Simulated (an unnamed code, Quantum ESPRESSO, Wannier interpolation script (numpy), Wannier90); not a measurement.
# Berry curvature and Hall response of MnSi, part 2 of 4

Wanted: a Wannier model of MnSi with spin–orbit coupling, checked against the run, and its Hall response.

Quantum ESPRESSO and Wannier90; PBE, plane waves, spinors with spin–orbit coupling; Wannier interpolation.

So far. Step 2 (The state with spin–orbit coupling): The largest moment ends at 1.1 μB, far under the largest typed one.

The database entry behind the starting cell differs from later determinations by our own check (0.1 to 0.3 % short, probably kX units), so it need not match the best structure at ambient conditions.

## 7. Check of the interpolation

Level of this step: PBE plane-wave DFT on spinors with spin-orbit coupling, PseudoDojo norm-conserving fully relativistic potentials; Wannier interpolation (Wannier90).

Before any sum the model is held against the path.

w.win reads:

```
(the same file with)
geninterp = true
```

Run with:

```
$ OMP_NUM_THREADS=1 postw90.x w > geninterp.out
```

The log of the run:

```text
[excerpt: banners, tables of k-points and intermediate centres left out]
                                    SYSTEM
                                    ------
                              Lattice Vectors (Ang)
                    a_1     4.548000   0.000000   0.000000
                    a_2     0.000000   4.548000   0.000000
                    a_3     0.000000   0.000000   4.548000
                   Unit Cell Volume:      94.07221  (Ang^3)
                        Reciprocal-Space Vectors (Ang^-1)
                    b_1     1.381527   0.000000   0.000000
                    b_2     0.000000   1.381527   0.000000
                    b_3     0.000000   0.000000   1.381527
 *----------------------------------------------------------------------------*
 |   Site       Fractional Coordinate          Cartesian Coordinate (Ang)     |
 +----------------------------------------------------------------------------+
 | mn   1   0.13800   0.13800   0.13800   |    0.62762   0.62762   0.62762    |
 | mn   2   0.36200   0.86200   0.63800   |    1.64638   3.92038   2.90162    |
 | mn   3   0.63800   0.36200   0.86200   |    2.90162   1.64638   3.92038    |
 | mn   4   0.86200   0.63800   0.36200   |    3.92038   2.90162   1.64638    |
 | si   1   0.84600   0.84600   0.84600   |    3.84761   3.84761   3.84761    |
 | si   2   0.65400   0.15400   0.34600   |    2.97439   0.70039   1.57361    |
 | si   3   0.34600   0.65400   0.15400   |    1.57361   2.97439   0.70039    |
 | si   4   0.15400   0.34600   0.65400   |    0.70039   1.57361   2.97439    |
 *----------------------------------------------------------------------------*
 *-------------------------------- POSTW90 -----------------------------------*
 |  Number of Wannier Functions               :               104             |
[... cut ...]
 |  Global interpolation k-points defined     :                 F             |
 *----------------------------------------------------------------------------*
 *----------------------------------------------------------------------------*
 *------------------------Generic Band Interpolation--------------------------*
 |  Compute Properties at given k-points      :                 T             |
 |  Calculate band gradients                  :                 F             |
 |  Write data into a single file             :                 T             |
 *----------------------------------------------------------------------------*
 *---------------------------------- K-MESH ----------------------------------*
 +----------------------------------------------------------------------------+
 |                    Distance to Nearest-Neighbour Shells                    |
 |                    ------------------------------------                    |
 |          Shell             Distance (Ang^-1)          Multiplicity         |
 |          -----             -----------------          ------------         |
 +----------------------------------------------------------------------------+
 | The b-vectors are chosen automatically                                     |
 | The following shells are used:                       1                     |
 +----------------------------------------------------------------------------+
 |                        Shell   # Nearest-Neighbours                        |
 |                        -----   --------------------                        |
 |                          1               6                                 |
 +----------------------------------------------------------------------------+
 | Completeness relation is fully satisfied [Eq. (B1), PRB 56, 12847 (1997)]  |
 +----------------------------------------------------------------------------+
 |                  b_k Vectors (Ang^-1) and Weights (Ang^2)                  |
 |                  ----------------------------------------                  |
 |            No.         b_k(x)      b_k(y)      b_k(z)        w_b           |
 |            ---        --------------------------------     --------        |
 +----------------------------------------------------------------------------+
 |                           b_k Directions (Ang^-1)                          |
 |                           -----------------------                          |
 |            No.           x           y           z                         |
 |            ---        --------------------------------                     |
 +----------------------------------------------------------------------------+
 Reading restart information from file w.chk :
 written on   at 01:51:17 ... done
 *---------------------------------------------------------------------------*
 |                      Generic Band Interpolation routines                  |
 *---------------------------------------------------------------------------*
 |                                All done.                                  |
 *---------------------------------------------------------------------------*
 *===========================================================================*
 *===========================================================================*
 All done: postw90 exiting
[key lines of the parts left out:]
|  Fermi energy (eV)                         :             0.000             |
```

Wannier model against the run's bands. Electronic bands along the path, in eV, zero at the Fermi level; # counts the bands kept:

| point | #33 | #34 | #35 | #36 | #37 | #38 | #39 | #40 |
| --- | --- | --- | --- | --- | --- | --- | --- | --- |
| Γ | -0.53 | -0.50 | -0.50 | 0.54 | 0.55 | 0.56 | 0.62 | 0.63 |
| halfway | -0.60 | -0.47 | -0.17 | 0.11 | 0.20 | 0.41 | 0.50 | 0.81 |
| X | -0.45 | -0.45 | -0.30 | -0.30 | 0.08 | 0.08 | 0.57 | 0.57 |
| halfway | -0.51 | -0.51 | -0.34 | -0.34 | 0.16 | 0.16 | 0.25 | 0.25 |
| M | -0.63 | -0.63 | -0.50 | -0.50 | -0.30 | -0.30 | 0.56 | 0.56 |
| halfway | -0.81 | -0.57 | -0.29 | 0.07 | 0.08 | 0.23 | 0.41 | 0.45 |
| Γ | -0.53 | -0.50 | -0.50 | 0.54 | 0.55 | 0.56 | 0.62 | 0.63 |
| halfway | -0.79 | -0.54 | -0.44 | 0.01 | 0.09 | 0.24 | 0.32 | 0.40 |
| R | 0.02 | 0.02 | 0.02 | 0.02 | 0.17 | 0.17 | 0.20 | 0.20 |
| halfway | -0.65 | -0.65 | -0.26 | -0.26 | 0.13 | 0.13 | 0.23 | 0.23 |
| X | -0.45 | -0.45 | -0.30 | -0.30 | 0.08 | 0.08 | 0.57 | 0.57 |

The same for DFT:

| point | #33 | #34 | #35 | #36 | #37 | #38 | #39 | #40 |
| --- | --- | --- | --- | --- | --- | --- | --- | --- |
| Γ | -0.53 | -0.50 | -0.50 | 0.54 | 0.55 | 0.56 | 0.62 | 0.63 |
| X | -0.44 | -0.44 | -0.29 | -0.29 | 0.10 | 0.10 | 0.57 | 0.57 |
| M | -0.63 | -0.63 | -0.53 | -0.53 | -0.29 | -0.29 | 0.56 | 0.56 |
| Γ | -0.53 | -0.50 | -0.50 | 0.54 | 0.55 | 0.56 | 0.62 | 0.63 |
| R | 0.04 | 0.04 | 0.04 | 0.04 | 0.20 | 0.20 | 0.22 | 0.22 |
| X | -0.44 | -0.44 | -0.29 | -0.29 | 0.10 | 0.10 | 0.57 | 0.57 |

Read from the output:

```yaml
miss_along_the_path_near_the_fermi_energy_r_m_s: 0.018 eV
miss_along_the_path_near_the_fermi_energy_largest: 0.0904 eV
```

## 8. Hall conductivity by postw90

postw90 sums the same curvature point by point at zero temperature, here on a coarse mesh as a check of size and sign.

w.win reads:

```
(the same file with)
berry = true
berry_task = ahc
berry_kmesh = 12 12 12
berry_curv_adpt_kmesh = 3
berry_curv_adpt_kmesh_thresh = 200
fermi_energy_min = 14.8441
fermi_energy_max = 16.8441
fermi_energy_step = 0.1
```

Run with:

```
$ OMP_NUM_THREADS=1 mpirun -n 8 postw90.x w > ahc.out
```

The log of the run:

```text
[excerpt: banners, tables of k-points and intermediate centres left out]
                                    SYSTEM
                                    ------
                              Lattice Vectors (Ang)
                    a_1     4.548000   0.000000   0.000000
                    a_2     0.000000   4.548000   0.000000
                    a_3     0.000000   0.000000   4.548000
                   Unit Cell Volume:      94.07221  (Ang^3)
                        Reciprocal-Space Vectors (Ang^-1)
                    b_1     1.381527   0.000000   0.000000
                    b_2     0.000000   1.381527   0.000000
                    b_3     0.000000   0.000000   1.381527
 *----------------------------------------------------------------------------*
 |   Site       Fractional Coordinate          Cartesian Coordinate (Ang)     |
 +----------------------------------------------------------------------------+
 | mn   1   0.13800   0.13800   0.13800   |    0.62762   0.62762   0.62762    |
 | mn   2   0.36200   0.86200   0.63800   |    1.64638   3.92038   2.90162    |
 | mn   3   0.63800   0.36200   0.86200   |    2.90162   1.64638   3.92038    |
 | mn   4   0.86200   0.63800   0.36200   |    3.92038   2.90162   1.64638    |
 | si   1   0.84600   0.84600   0.84600   |    3.84761   3.84761   3.84761    |
 | si   2   0.65400   0.15400   0.34600   |    2.97439   0.70039   1.57361    |
 | si   3   0.34600   0.65400   0.15400   |    1.57361   2.97439   0.70039    |
 | si   4   0.15400   0.34600   0.65400   |    0.70039   1.57361   2.97439    |
 *----------------------------------------------------------------------------*
 *-------------------------------- POSTW90 -----------------------------------*
 |  Number of Wannier Functions               :               104             |
[... cut ...]
 ==========    -0.4443    -0.5051  -252.0758
 Fermi energy (ev):   15.8441
  Points triggering refinement:    1( 0.06%)
 AHC (S/cm)       x          y          z
 ==========    -0.8499    -1.2670   -81.3650
 Fermi energy (ev):   15.9441
  Points triggering refinement:    0( 0.00%)
 AHC (S/cm)       x          y          z
 ==========    -0.6776    -1.1662   -41.0464
 Fermi energy (ev):   16.0441
  Points triggering refinement:   13( 0.75%)
 AHC (S/cm)       x          y          z
 ==========    18.8840   -12.4917   -31.2562
 Fermi energy (ev):   16.1441
  Points triggering refinement:    8( 0.46%)
 AHC (S/cm)       x          y          z
 ==========    -0.4975    -1.8951   -43.4165
 Fermi energy (ev):   16.2441
  Points triggering refinement:    0( 0.00%)
 AHC (S/cm)       x          y          z
 ==========    -1.7119     0.2046   -19.3817
 Fermi energy (ev):   16.3441
  Points triggering refinement:    8( 0.46%)
 AHC (S/cm)       x          y          z
 ==========     0.3486     0.2964    21.4894
 Fermi energy (ev):   16.4441
  Points triggering refinement:    0( 0.00%)
 AHC (S/cm)       x          y          z
 ==========     0.3760     0.4697   -18.3806
 Fermi energy (ev):   16.5441
  Points triggering refinement:    0( 0.00%)
 AHC (S/cm)       x          y          z
 ==========     0.6366    -1.6103    22.1337
 Fermi energy (ev):   16.6441
  Points triggering refinement:    5( 0.29%)
 AHC (S/cm)       x          y          z
 ==========    -0.5758    -0.3109    48.3556
 Fermi energy (ev):   16.7441
  Points triggering refinement:    3( 0.17%)
 AHC (S/cm)       x          y          z
 ==========    -0.8215    18.9407   -17.7990
 Fermi energy (ev):   16.8441
  Points triggering refinement:    0( 0.00%)
 AHC (S/cm)       x          y          z
 ==========     0.2790     0.4307    -5.6850
 *===========================================================================*
 *===========================================================================*
 All done: postw90 exiting
```

T = 0 K, mesh [12, 12, 12]. Table of anomalous Hall conductivity by shift of the Fermi energy, zero at the Fermi energy typed for the model:

| shift of the Fermi energy (eV) | yz (S/cm) | zx (S/cm) | xy (S/cm) |
| --- | --- | --- | --- |
| -1.000 | 0.4 | 2.5 | -260 |
| -0.900 | -0.9 | -1.7 | -60.8 |
| -0.800 | 0.2 | 2.5 | 154 |
| -0.700 | -8 | -11.7 | 88.2 |
| -0.600 | 0 | 5.2 | -225 |
| -0.500 | 0.2 | 0 | -196 |
| -0.400 | -0.1 | 0.3 | -135 |
| -0.300 | -0.4 | 3.6 | -303 |
| -0.200 | -12.5 | -19.4 | -229 |
| -0.100 | -0.4 | -0.5 | -252 |
| 0.000 | -0.8 | -1.3 | -81.4 |
| 0.100 | -0.7 | -1.2 | -41 |
| 0.200 | 18.9 | -12.5 | -31.3 |
| 0.300 | -0.5 | -1.9 | -43.4 |
| 0.400 | -1.7 | 0.2 | -19.4 |
| 0.500 | 0.3 | 0.3 | 21.5 |
| 0.600 | 0.4 | 0.5 | -18.4 |
| 0.700 | 0.6 | -1.6 | 22.1 |
| 0.800 | -0.6 | -0.3 | 48.4 |
| 0.900 | -0.8 | 18.9 | -17.8 |
| 1.000 | 0.3 | 0.4 | -5.7 |

The scan is centred on the Fermi energy typed for the model. At zero temperature and on this coarse mesh it is a rough check: at zero shift it gives (-1, -1, -81) S/cm, and the dense sum at 300 K, made further on, gives (0, 0, -169) at a Fermi energy moved by -35 meV.

[end of part 2 of 4]

[Logs and program files are shortened in this print: banners, set-up blocks, solver, clock and traceback lines can be left out without a mark of their own.]

[Logs are printed without paths, hosts, clocks, repeated set-up lines and the standing remarks that a program may print on its own settings, such as how far it seeks lower states.]

[Hosts, paths, dates, database ids (printed as entryN), source tags and the programs' standing remarks are cut or masked in the printed files.]

[Where a cell is said to come from a database of computed structures, the database is the Materials Project.]

[Lattice constants of own cells that a recipe calls measured were typed without a cited source.]

[This study's Quantum ESPRESSO runs used version 7.5.]
